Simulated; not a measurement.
## H_N in GaN (F-43m), charge −1

Aim: the structure, spin and electronic states of H_N in GaN (F-43m) with charge −1. The model is a cell of 54 host atoms with 1 N taken out and 1 H put in.

Calculated with an electronic-structure code; plane-wave PAW DFT, r2SCAN; relaxation and single points of a defect supercell at fixed charge in a uniform background.

**1. Starting point**

The cell holds 54 atoms: 27 Ga, 26 N and 1 H. Its edges and angles: a = 9.542 Å, b = 9.542 Å, c = 9.542 Å, α = 60.0°, β = 60.0°, γ = 60.0°. It derives from GaN (space group F-43m). Nearest the centre at fractional (0.417, 0.417, 0.417): H28 at 0.00 Å, Ga29 at 1.95 Å, Ga45 at 1.95 Å, Ga33 at 1.95 Å, Ga27 at 1.95 Å, N46 at 3.18 Å, N34 at 3.18 Å, N16 at 3.18 Å. The cell carries charge −1.

Structure file:

```xyz
54
Lattice="0.0000 6.7473 6.7473 6.7473 0.0000 6.7473 6.7473 6.7473 0.0000" Properties=species:S:1:pos:R:3 pbc="T T T"
Ga    0.0000    0.0000    0.0000
N     1.1245    1.1245    1.1245
Ga    2.2491    2.2491    0.0000
N     3.3736    3.3736    1.1245
Ga    4.4982    4.4982    0.0000
N     5.6227    5.6227    1.1245
Ga    2.2491    0.0000    2.2491
N     3.3736    1.1245    3.3736
Ga    4.4982    2.2491    2.2491
N     5.6227    3.3736    3.3736
Ga    6.7473    4.4982    2.2491
N     7.8718    5.6227    3.3736
Ga    4.4982    0.0000    4.4982
N     5.6227    1.1245    5.6227
Ga    6.7473    2.2491    4.4982
N     7.8718    3.3736    5.6227
Ga    8.9964    4.4982    4.4982
N    10.1209    5.6227    5.6227
Ga    0.0000    2.2491    2.2491
N     1.1245    3.3736    3.3736
Ga    2.2491    4.4982    2.2491
N     3.3736    5.6227    3.3736
Ga    4.4982    6.7473    2.2491
N     5.6227    7.8718    3.3736
Ga    2.2491    2.2491    4.4982
N     3.3736    3.3736    5.6227
Ga    4.4982    4.4982    4.4982
H     5.6227    5.6227    5.6227
Ga    6.7473    6.7473    4.4982
N     7.8718    7.8718    5.6227
Ga    4.4982    2.2491    6.7473
N     5.6227    3.3736    7.8718
Ga    6.7473    4.4982    6.7473
N     7.8718    5.6227    7.8718
Ga    8.9964    6.7473    6.7473
N    10.1209    7.8718    7.8718
Ga    0.0000    4.4982    4.4982
N     1.1245    5.6227    5.6227
Ga    2.2491    6.7473    4.4982
N     3.3736    7.8718    5.6227
Ga    4.4982    8.9964    4.4982
N     5.6227   10.1209    5.6227
Ga    2.2491    4.4982    6.7473
N     3.3736    5.6227    7.8718
Ga    4.4982    6.7473    6.7473
N     5.6227    7.8718    7.8718
Ga    6.7473    8.9964    6.7473
N     7.8718   10.1209    7.8718
Ga    4.4982    4.4982    8.9964
N     5.6227    5.6227   10.1209
Ga    6.7473    6.7473    8.9964
N     7.8718    7.8718   10.1209
Ga    8.9964    8.9964    8.9964
N    10.1209   10.1209   10.1209
```

The host's dielectric constants go in as inputs: 6.00 for the electrons alone, 10.56 with the ions, computed on the host (DFPT, PBEsol, on the r2SCAN cell), and a cell off the functional's own equilibrium shifts the ionic part.

The cell's shortest repeat is 9.5 Å.

The total moment is held at 1 μB.

**2. Relaxation, r2SCAN**

Each atom starts 0.05 Å or so off its site in a random direction: a symmetric start keeps its symmetry, and would miss off-centre moves and Jahn–Teller distortions. Forces are taken on a 2×2×2 shifted mesh. The cell holds 1 electron more than the neutral one, with a uniform background that keeps it neutral on the whole. The electron count is odd, so at least one spin is unpaired; this run locks the moment at 1 μB.

The input, qm1_M1.relax/input.yaml:

```yaml
crystal:
  lattice:
    - [0.0, 2.24909694, 2.24909694]
    - [2.24909694, 0.0, 2.24909694]
    - [2.24909694, 2.24909694, 0.0]
  atoms:
    - { symbol: Ga, position: [0.0, 0.0, 0.0] }
    - { symbol: "N", position: [0.25, 0.25, 0.25] }
  supercell: [3, 3, 3]
  defects: [{ substitution: { at: 27, symbol: H } }]
total_charge: -1
basis:
  ecutwfc: 500
  xc_grid: 2
hamiltonian:
  xc: r2scan
  pseudopotentials: { kind: paw, paw: { folder: soft_1 } }
kpoints:
  mp_grid: { grid: [2, 2, 2], shift: [0.5, 0.5, 0.5] }
magnetization:
  spin_polarized: true
  initial_magnetization: 1
  spin_locking: { lock_magnetization: hard }
scf:
  occupations: { method: fixed }
  max_iter: 80
output:
  forces: true
  charged_corrections: { epsilon: 6.0, static_epsilon: 10.56 }
relax:
  f_tol: 0.02
  max_steps: 80
  random_displacement: { amplitude: 0.05, seed: 7823 }
checkpoint:
  write: "../qm1_M1.relax.run"
  compress: false
  write_wavefunctions: true
  write_every: 100000
```

Launch:

```bash
$ dft run input.yaml --threads 4 --pin off --max-ram 15073MiB --backend cpu --events-out ev --progress --plain --runs-dir out
```

Numbers of over 12 decimals in the logs are rounded to 6 here.

What it wrote:

```text
[... repeated set-up lines and file paths are left out, and long positions are rounded to six places ...]
Warning: This run holds its total moment fixed (magnetization.spin_locking.lock_magnetization: hard) and mixes its density by anderson or broyden (scf.mixing.algorithm, typed or taken by auto). [...]
Engine: dft, aarch64-unknown-linux-gnu
Pseudopotentials: kind: paw
Pseudopotential: Ga, paw, valence charge 13, recommended cutoff 500 eV (meta_gga), soft_1/Ga.paw
Pseudopotential: N, paw, valence charge 5, recommended cutoff 500 eV (meta_gga), soft_1/N.paw
Pseudopotential: H, paw, valence charge 1, recommended cutoff 500 eV (meta_gga), soft_1/H.paw
Functional definition: r2SCAN
  parameter k0 = 0.174
  parameter k1 = 0.065
  parameter a1 = 4.9479
  exchange = r2scan_x(k0 = k0, k1 = k1, a1 = a1)
  correlation = r2scan_c
Crystal: 54 atoms, lattice volume = 614.353 Å³
Basis set: ecut = 500 eV, 15593 PW (Γ), exchange–correlation on 144×144×144 points (8 copies of the dense FFT grid, shifted against one another)
Bands: 296, of which v1, the nominal top of the filled ones, is band 242 counted from 1 (241 counted from 0)
Symmetry: 1 space group operations
k-points: 4 of 8 (time reversal used)
Non-local potential: Ga, projectors of the file, l = 0: 2, l = 1: 2, l = 2: 3, l = 3: 1
Non-local potential: N, projectors of the file, l = 0: 2, l = 1: 2, l = 2: 1
Non-local potential: H, projectors of the file, l = 0: 2, l = 1: 1
PAW form: soft (Blöchl's): semilocal exchange-correlation on the pseudo side does not see the compensation charge
PAW frozen core: Ga, regenerated for the run's functional (the file was generated under x = pbe(κ = 0.804, μ = 0.219515), c = pbe(β = 0.066725))
PAW frozen core: N, regenerated for the run's functional (the file was generated under x = pbe(κ = 0.804, μ = 0.219515), c = pbe(β = 0.066725))
PAW one-centre angular grid: Ga, 590 points (default); XC on 160 Gauss nodes
PAW one-centre angular grid: N, 302 points (default); XC on 160 Gauss nodes
PAW one-centre angular grid: H, 302 points (default); XC on 160 Gauss nodes
Initial density: superposition of atomic densities (chi_scale 0.1, normalization cell, long waves kept (reshape's long-wave potential 0.24 eV rms))
Starting moments: Σ|m| = 1 μB on 54 of 54 sites
Initial wavefunctions: pseudopotential atomic-orbital guess
Functional: x = r2scan, c = r2scan; τ floored in thin density (d = 2e-4 eV/Å³)
SCF iter   1: F=—  HF=-112384.567425 eV  |F-HF|=—  |Δ(HF+E_count)|=         —  Δρ=5.41e-2 (↑5.22e-2 ↓5.41e-2)  dr2=6.00e1  dr2_τ=1.83e0  dr2_m=5.66e-2  M=1.000 μB ∫|m|=1.053 μB  β_m=1.20  ethr=3.10e-3  ⟨swp⟩=4.0  Hψ=6250  notcnv=0  defer=396
preconditioner: auto → Resta (q_TF=auto, 2.621 Å⁻¹)  ε∞=4.5  [insulator: Δε(μ)=0.003 eV  Ē_g=17.636 eV  n_scr=168 (ndim 8)  ℏωp=32.9 eV  f_vac=0.000  ε∞_Penn≈4.5]
spin=Collinear: Resta preconditioning applied to the charge; magnetization (m = ρ↑ − ρ↓) channel mixes plain (no charge-response kernel on spin).
SCF iter   2: F=—  HF=-112375.698301 eV  |F-HF|=—  |Δ(HF+E_count)|=    8.87e0  Δρ=3.42e-2 (↑3.42e-2 ↓3.38e-2)  dr2=2.18e1  dr2_τ=8.79e-2  dr2_m=5.34e-3  M=1.000 μB ∫|m|=1.296 μB  β_m=1.20  ethr=3.10e-3  ⟨swp⟩=2.0  Hψ=4168  notcnv=0  defer=410  κ⁻¹=1.0e0(r=1)
SCF iter   3: F=—  HF=-112374.260561 eV  |F-HF|=—  |Δ(HF+E_count)|=    1.44e0  Δρ=1.64e-2 (↑1.59e-2 ↓1.64e-2)  dr2=3.74e0  dr2_τ=2.04e-2  dr2_m=2.00e-3  M=1.000 μB ∫|m|=1.536 μB  β_m=1.20  ethr=3.10e-3  ⟨swp⟩=2.0  Hψ=3909  notcnv=0  defer=410  κ⁻¹=8.1e-2(r=2)
SCF iter   4: F=—  HF=-112374.337245 eV  |F-HF|=—  |Δ(HF+E_count)|=   7.67e-2  Δρ=8.92e-3 (↑8.92e-3 ↓8.77e-3)  dr2=1.09e0  dr2_τ=1.03e-2  dr2_m=6.30e-4  M=1.000 μB ∫|m|=1.520 μB  β_m=1.20  ethr=7.75e-4  ⟨swp⟩=2.0  Hψ=2633  notcnv=0  defer=419  κ⁻¹=1.2e-2(r=3)
SCF iter   5: F=—  HF=-112374.309246 eV  |F-HF|=—  |Δ(HF+E_count)|=   2.80e-2  Δρ=2.12e-3 (↑2.12e-3 ↓1.81e-3)  dr2=8.08e-2  dr2_τ=4.64e-4  dr2_m=9.11e-4  M=1.000 μB ∫|m|=1.375 μB  β_m=1.20  ethr=2.26e-4  ⟨swp⟩=2.0  Hψ=3245  notcnv=0  defer=419  κ⁻¹=3.6e-4(r=4)
SCF iter   6: F=—  HF=-112374.334327 eV  |F-HF|=—  |Δ(HF+E_count)|=   2.51e-2  Δρ=1.40e-3 (↑1.28e-3 ↓1.40e-3)  dr2=3.54e-2  dr2_τ=1.74e-4  dr2_m=4.31e-4  M=1.000 μB ∫|m|=1.314 μB  β_m=1.20  ethr=1.67e-5  ⟨swp⟩=3.0  Hψ=2644  notcnv=0  defer=420  κ⁻¹=3.2e-4(r=5)
SCF iter   7: F=—  HF=-112374.350182 eV  |F-HF|=—  |Δ(HF+E_count)|=   1.59e-2  Δρ=5.83e-4 (↑5.83e-4 ↓5.40e-4)  dr2=5.83e-3  dr2_τ=2.53e-5  dr2_m=9.78e-5  M=1.000 μB ∫|m|=1.226 μB  β_m=1.20  ethr=7.33e-6  ⟨swp⟩=3.0  Hψ=3901  notcnv=0  defer=420  κ⁻¹=5.4e-5(r=6)
SCF iter   8: F=—  HF=-112374.351301 eV  |F-HF|=—  |Δ(HF+E_count)|=   1.12e-3  Δρ=3.59e-4 (↑3.29e-4 ↓3.59e-4)  dr2=1.71e-3  dr2_τ=7.41e-6  dr2_m=2.22e-5  M=1.000 μB ∫|m|=1.210 μB  β_m=1.20  ethr=1.21e-6  ⟨swp⟩=2.0  Hψ=3155  notcnv=0  defer=420  κ⁻¹=1.7e-5(r=7)
SCF iter   9: F=—  HF=-112374.351686 eV  |F-HF|=—  |Δ(HF+E_count)|=   3.85e-4  Δρ=1.45e-4 (↑1.45e-4 ↓1.33e-4)  dr2=4.52e-4  dr2_τ=2.19e-6  dr2_m=1.74e-5  M=1.000 μB ∫|m|=1.224 μB  β_m=1.20  ethr=3.55e-7  ⟨swp⟩=2.0  Hψ=2945  notcnv=0  defer=420  κ⁻¹=9.3e-6(r=8)
SCF iter  10: F=—  HF=-112374.351868 eV  |F-HF|=—  |Δ(HF+E_count)|=   1.82e-4  Δρ=1.15e-4 (↑1.15e-4 ↓7.99e-5)  dr2=2.27e-4  dr2_τ=8.53e-7  dr2_m=1.15e-5  M=1.000 μB ∫|m|=1.246 μB  β_m=1.20  ethr=9.37e-8  ⟨swp⟩=2.8  Hψ=3961  notcnv=0  defer=420  κ⁻¹=1.8e-6(r=8)
SCF iter  11: F=—  HF=-112374.351959 eV  |F-HF|=—  |Δ(HF+E_count)|=   9.11e-5  Δρ=1.00e-4 (↑1.00e-4 ↓6.60e-5)  dr2=1.86e-4  dr2_τ=5.47e-7  dr2_m=7.17e-6  M=1.000 μB ∫|m|=1.261 μB  β_m=1.20  ethr=4.69e-8  ⟨swp⟩=3.0  Hψ=4267  notcnv=0  defer=420  κ⁻¹=4.0e-6(r=8)
SCF iter  12: F=—  HF=-112374.351994 eV  |F-HF|=—  |Δ(HF+E_count)|=   3.51e-5  Δρ=8.58e-5 (↑8.58e-5 ↓6.80e-5)  dr2=1.23e-4  dr2_τ=3.49e-7  dr2_m=2.47e-6  M=1.000 μB ∫|m|=1.279 μB  β_m=1.20  ethr=3.85e-8  ⟨swp⟩=3.0  Hψ=4520  notcnv=0  defer=420  κ⁻¹=3.1e-6(r=8)
SCF iter  13: F=—  HF=-112374.352001 eV  |F-HF|=—  |Δ(HF+E_count)|=   6.67e-6  Δρ=4.59e-5 (↑4.59e-5 ↓4.58e-5)  dr2=2.46e-5  dr2_τ=1.18e-7  dr2_m=9.35e-7  M=1.000 μB ∫|m|=1.302 μB  β_m=1.20  ethr=2.55e-8  ⟨swp⟩=3.0  Hψ=4561  notcnv=0  defer=420  κ⁻¹=4.0e-5(r=8)
SCF iter  14: F=—  HF=-112374.352013 eV  |F-HF|=—  |Δ(HF+E_count)|=   1.15e-5  Δρ=1.96e-5 (↑1.96e-5 ↓1.59e-5)  dr2=4.51e-6  dr2_τ=2.99e-8  dr2_m=4.02e-7  M=1.000 μB ∫|m|=1.295 μB  β_m=1.20  ethr=2.07e-9  ⟨swp⟩=4.0  Hψ=6908  notcnv=0  κ⁻¹=5.8e-5(r=8)
[...]
SCF iter   4: F=—  HF=-112376.800847 eV  |F-HF|=—  |Δ(HF+E_count)|=   7.71e-5  Δρ=6.00e-5 (↑5.99e-5 ↓6.00e-5)  dr2=7.20e-5  dr2_τ=4.14e-7  dr2_m=7.37e-7  M=1.000 μB ∫|m|=1.144 μB  β_m=1.20  ethr=1.28e-7  ⟨swp⟩=2.0  Hψ=3746  notcnv=0  defer=406  κ⁻¹=8.1e-3(r=3)
SCF iter   5: F=—  HF=-112376.800864 eV  |F-HF|=—  |Δ(HF+E_count)|=   1.71e-5  Δρ=3.26e-5 (↑3.26e-5 ↓3.05e-5)  dr2=2.25e-5  dr2_τ=7.93e-8  dr2_m=1.98e-7  M=1.000 μB ∫|m|=1.145 μB  β_m=1.20  ethr=1.49e-8  ⟨swp⟩=2.0  Hψ=3314  notcnv=0  defer=394  κ⁻¹=2.5e-3(r=4)
SCF iter   6: F=—  HF=-112376.800874 eV  |F-HF|=—  |Δ(HF+E_count)|=   9.67e-6  Δρ=2.07e-5 (↑1.94e-5 ↓2.07e-5)  dr2=8.37e-6  dr2_τ=2.91e-8  dr2_m=8.09e-8  M=1.000 μB ∫|m|=1.145 μB  β_m=1.20  ethr=4.67e-9  ⟨swp⟩=2.0  Hψ=2647  notcnv=0  defer=394  κ⁻¹=6.5e-4(r=5)
SCF iter   7: F=—  HF=-112376.800875 eV  |F-HF|=—  |Δ(HF+E_count)|=   1.69e-6  Δρ=7.79e-6 (↑7.79e-6 ↓6.16e-6)  dr2=9.56e-7  dr2_τ=3.79e-9  dr2_m=2.19e-8  M=1.000 μB ∫|m|=1.145 μB  β_m=1.20  ethr=1.73e-9  ⟨swp⟩=2.0  Hψ=3743  notcnv=0  defer=394  κ⁻¹=1.4e-4(r=6)
SCF iter   8: F=—  HF=-112376.800875 eV  |F-HF|=—  |Δ(HF+E_count)|=   1.18e-7  Δρ=3.48e-6 (↑3.38e-6 ↓3.48e-6)  dr2=2.74e-7  dr2_τ=1.05e-9  dr2_m=1.61e-9  M=1.000 μB ∫|m|=1.145 μB  β_m=1.20  ethr=1.98e-10  ⟨swp⟩=2.0  Hψ=3308  notcnv=0  defer=394  κ⁻¹=3.8e-5(r=7)
SCF iter   9: F=—  HF=-112376.800876 eV  |F-HF|=—  |Δ(HF+E_count)|=   3.67e-7  Δρ=1.84e-6 (↑1.82e-6 ↓1.84e-6)  dr2=7.23e-8  dr2_τ=2.89e-10  dr2_m=6.74e-10  M=1.000 μB ∫|m|=1.145 μB  β_m=1.20  ethr=2.07e-11  ⟨swp⟩=4.0  Hψ=6276  notcnv=0  κ⁻¹=4.5e-6(r=8)
SCF iter  10: F=-112376.800876 eV  HF=-112376.800876 eV  |F-HF|=9.56e-9  |Δ(HF+E_count)|=   1.27e-7  Δρ=8.44e-7 (↑8.28e-7 ↓8.44e-7)  dr2=1.55e-8  dr2_τ=7.46e-11  dr2_m=1.45e-10  M=1.000 μB ∫|m|=1.145 μB  ethr=1.50e-11  ⟨swp⟩=3.8  Hψ=6187  notcnv=0
SCF 13 converged in 10 iterations: F = -112376.800876 eV  dr2 = 1.55e-8
relax step  13: F+E_penalty+E_count = -112376.80087582 eV  Δ(F+E_penalty+E_count) = -5.280e-4 eV  max|allowed force component| = 9.402e-3 eV/Å  Δτ_max = 0.0105 Å  (10 SCF iters, accepted)
NSCF: frozen V_eff on 4 k-points
the band table was solved once a step of the walk had ended and its energy, with any forces and stress, was formed, with the checks that follow a solve (9253 applications of the Hamiltonian). They found nothing against the state; [...]
iter 1 solved again at ethr=3.21e-12 eV; its pass at ethr=3.10e-3 eV (dr2=1.55e-8 eV) is discarded
SCF iter   1: F=—  HF=-112376.800876 eV  |F-HF|=—  |Δ(HF+E_count)|=         —  Δρ=8.44e-7 (↑8.28e-7 ↓8.44e-7)  dr2=1.55e-8  dr2_τ=7.46e-11  dr2_m=1.45e-10  M=1.000 μB ∫|m|=1.145 μB  β_m=1.20  ethr=3.21e-12  ⟨swp⟩=2.1  Hψ=8525  notcnv=0
SCF iter   2: F=-112376.800876 eV  HF=-112376.800876 eV  |F-HF|=5.72e-9  |Δ(HF+E_count)|=   5.70e-9  Δρ=6.30e-7 (↑6.19e-7 ↓6.30e-7)  dr2=9.41e-9  dr2_τ=3.37e-11  dr2_m=4.68e-12  M=1.000 μB ∫|m|=1.145 μB  ethr=3.21e-12  ⟨swp⟩=2.0  Hψ=4332  notcnv=0
SCF 14 converged in 2 iterations: F = -112376.800876 eV  dr2 = 9.41e-9
NSCF: frozen V_eff on 4 k-points
the band table was solved once a step of the walk had ended and its energy, with any forces and stress, was formed, with the checks that follow a solve (7043 applications of the Hamiltonian). They found nothing against the state; [...]
SCF converged after 2 iterations
Stability not checked: this state was not tested for a lower state beside it, because the mixer in use, unlike msr1, does not test its closes by its own steps (another_mixer; see scf.mixing.algorithm and scf.lower_state_search)
Magnetization: 1.0000 μB (242.0000 up, 241.0000 down)
Absolute magnetization: 1.1382 μB (∫|ρ↑−ρ↓|, with the PAW one-centre terms)
Spin contamination: 0.0080 ħ² per cell (⟨S²⟩ above its minimum at these occupations)
Per-site moments (μB) at R_I (Å): [(0.000260237, 0.803051), (0.00229239, 0.801782), (0.00511342, 0.798521), [... 51 left out ...]
Free energy (F): -112376.800876 eV
Harris-Foulkes:  -112376.800876 eV  (|F-HF|=5.72e-9)
Internal energy: -112376.800876 eV  (E = F + TS)
E sigma→0 (E₀):  -112376.800876 eV
Fermi energy:    12.055057 (↑ 12.055057, ↓ 10.512227) eV
--- Per-component energies (eV) ---
  E_band       = -460.106132
  E_kinetic    = 6394.088397
  E_local      = -38165.073058  (includes V_loc(G=0)·N_el)
  E_nonlocal   = -1471.735717
  E_hartree    = 24235.844295
  E_xc         = -3090.037988
  E_vxc        = -3727.421503  (∫ρ·V_xc dr)
  E_paw        = -57677.260804  (= ΣΔE_a)
  E_vpaw       = -12165.071626  (= ΣTr[D̂ρ^β])
  E_aug_tail   = 0.000451  (compensation charges beyond the density's cutoff)
  E_vtau       = 203.417598  (kinetic-family band-sum trace: ∫τ·v_τ [+ j·A + Jᵃ·Aᵃ] dr)
  E_ewald      = -42584.225002
  E_core_change = -18.401449  (= ΣΔE_core)
  E_smearing   = -0.000000  (= −TS)
  E_closure    = 0.000000  (closes the sum)
  E_deformation_potential = -17.958887  (in the stress; not in F)
  Σ components = -112376.800876   (vs F -112376.800876, Δ=0.00e0)
--- Forces (eV/Å), atoms counted from 1 ---
  atom   1  Ga     0.00092296    -0.00263252    -0.00076552
  atom   2  N     -0.00304973    -0.00044097     0.00005082
  [... 9 atoms left out ...]
  atom  12  N      0.00083354    -0.00267681    -0.00183113
  [... 3 atoms left out ...]
  atom  16  N     -0.00299730     0.00045019    -0.00045361
  [... 10 atoms left out ...]
  atom  27  Ga    -0.00708653     0.00043021    -0.00425836
  atom  28  H      0.00070238     0.00252422     0.00732646
  atom  29  Ga     0.00639359    -0.00189259    -0.00574638
  atom  30  N     -0.00224157     0.00167675    -0.00274313
  [... 2 atoms left out ...]
  atom  33  Ga    -0.00374618     0.00305616     0.00048782
  atom  34  N      0.00939430     0.00002941     0.00256514
  [... 10 atoms left out ...]
  atom  45  Ga    -0.00157544    -0.00859186     0.00047416
  atom  46  N     -0.00141849     0.00830958     0.00126940
  [... 8 atoms left out ...]
  max |Σ_I F_I| component: 5.44e-3 eV/Å
--- Charged-cell corrections in eV (Makov–Payne, q = -1.000 e, ε = 10.560) ---
  F (periodic)     = -112376.800876  (uncorrected; the corrections below are reported, never added to it)
  E_corr1          = +0.231646  (monopole, q²α_M/2εL)
  F Makov-Payne    = -112376.569230  (F + E_corr1; no measured alignment; for a localised charge, not one spread in a band: unchecked)
  no potential alignment in this run, which stands beside a crystal: run the host's input off dft write-host-input, and read the two finished runs by dft place-levels (neither reads a slab, a wire or a sheet, whose cell leaves a vacuum)
--- Band table (eV; the first three rows and the last of 8) ---
  k-point 0 ↑: bands = ["-7.3592", "-6.8981", "-6.7250", "-6.7060", [... 288 left out ...] "19.0922", "19.1645", "19.2243", "19.5533"]
  k-point 1 ↑: bands = ["-7.1796", "-7.0184", "-6.8880", "-6.7935", [... 288 left out ...] "18.8386", "18.8846", "19.0098", "19.1749"]
  [... further k-points left out ...]
--- Relaxed structure (13 steps of the walk, 12 accepted, 0 SCFs on fresh bases) ---
  F+E_penalty+E_count = -112376.80087582 eV   max|allowed force component| = 9.402e-3 eV/Å
  atoms:
    - { symbol: Ga, position: [-0.002170, -0.001619, 0.002516] }
    - { symbol: N, position: [0.082027, 0.082721, 0.084231] }
    [... 9 atoms left out ...]
    - { symbol: N, position: [0.075621, 0.416905, 0.751990] }
    [... 3 atoms left out ...]
    - { symbol: N, position: [0.079296, 0.751656, 0.417790] }
    [... 10 atoms left out ...]
    - { symbol: Ga, position: [0.339510, 0.327549, 0.358231] }
    - { symbol: H, position: [0.509213, 0.507781, 0.324014] }
    - { symbol: Ga, position: [0.326755, 0.341159, 0.640796] }
    - { symbol: N, position: [0.413148, 0.413973, 0.745181] }
    [... 2 atoms left out ...]
    - { symbol: Ga, position: [0.330940, 0.672857, 0.338390] }
    - { symbol: N, position: [0.414629, 0.757115, 0.420358] }
    [... 10 atoms left out ...]
    - { symbol: Ga, position: [0.674383, 0.331972, 0.323668] }
    - { symbol: N, position: [0.754477, 0.412087, 0.417609] }
    [... 8 atoms left out ...]
```

Wall time 27 min (4 threads of Arm Neoverse V1, shared host); peak memory 6.1 GiB.

Step by step:

```csv
step,energy less that of the first step (eV),largest force component (eV/Å)
1,0.0000,1.6012
2,-0.9035,0.8601
3,-1.3009,0.5361
4,-1.5364,0.8742
5,-1.8545,1.1258
6,-2.1443,0.6630
7,-2.3584,0.2407
8,-2.4251,0.1598
9,-2.4420,0.1279
10,-2.4463,0.0618
11,-2.4483,0.0353
12,-2.4463,0.0979
13,-2.4489,0.0094
```

Relaxation step 12 was tried and not accepted.

The atoms that moved most (Å, from the sites as typed, ahead of the random displacement, the mean shift of all atoms taken out):

```csv
atom,dx,dy,dz,length
H28,-0.013,0.001,1.236,1.236
Ga29,-0.124,-0.217,0.005,0.250
Ga27,0.127,0.211,0.000,0.246
N26,0.054,0.057,-0.045,0.090
N30,-0.053,-0.055,-0.045,0.088
Ga45,-0.077,-0.012,0.040,0.087
N44,-0.078,-0.011,0.037,0.087
Ga33,0.074,0.020,0.023,0.079
```

The largest force component ends at 0.0094 eV/Å, within the tolerance of 0.02 eV/Å. The energy fell by 2.45 eV, counted from the randomly displaced start.

Neighbours of H28 at the end:

```csv
atom,distance (Å)
Ga45,1.629
Ga33,1.642
N32,2.494
N46,2.499
N44,2.541
N34,2.555
Ga49,2.624
Ga51,2.635
```

(Part 1 of 2 ends here.)

[Logs are printed without paths, hosts, clocks, repeated set-up lines and the standing remarks that a program may print on its own settings, such as how far it seeks lower states.]

[Hosts, paths, dates, database ids (printed as entryN), source tags and the programs' standing remarks are cut or masked in the printed files.]

[A defect's name tells the site on which it was built; relaxed atoms can leave that site.]

[For some hosts the program warned that the k-mesh of the response run may be too coarse for force constants and the static dielectric constant; such warnings are not shown here.]
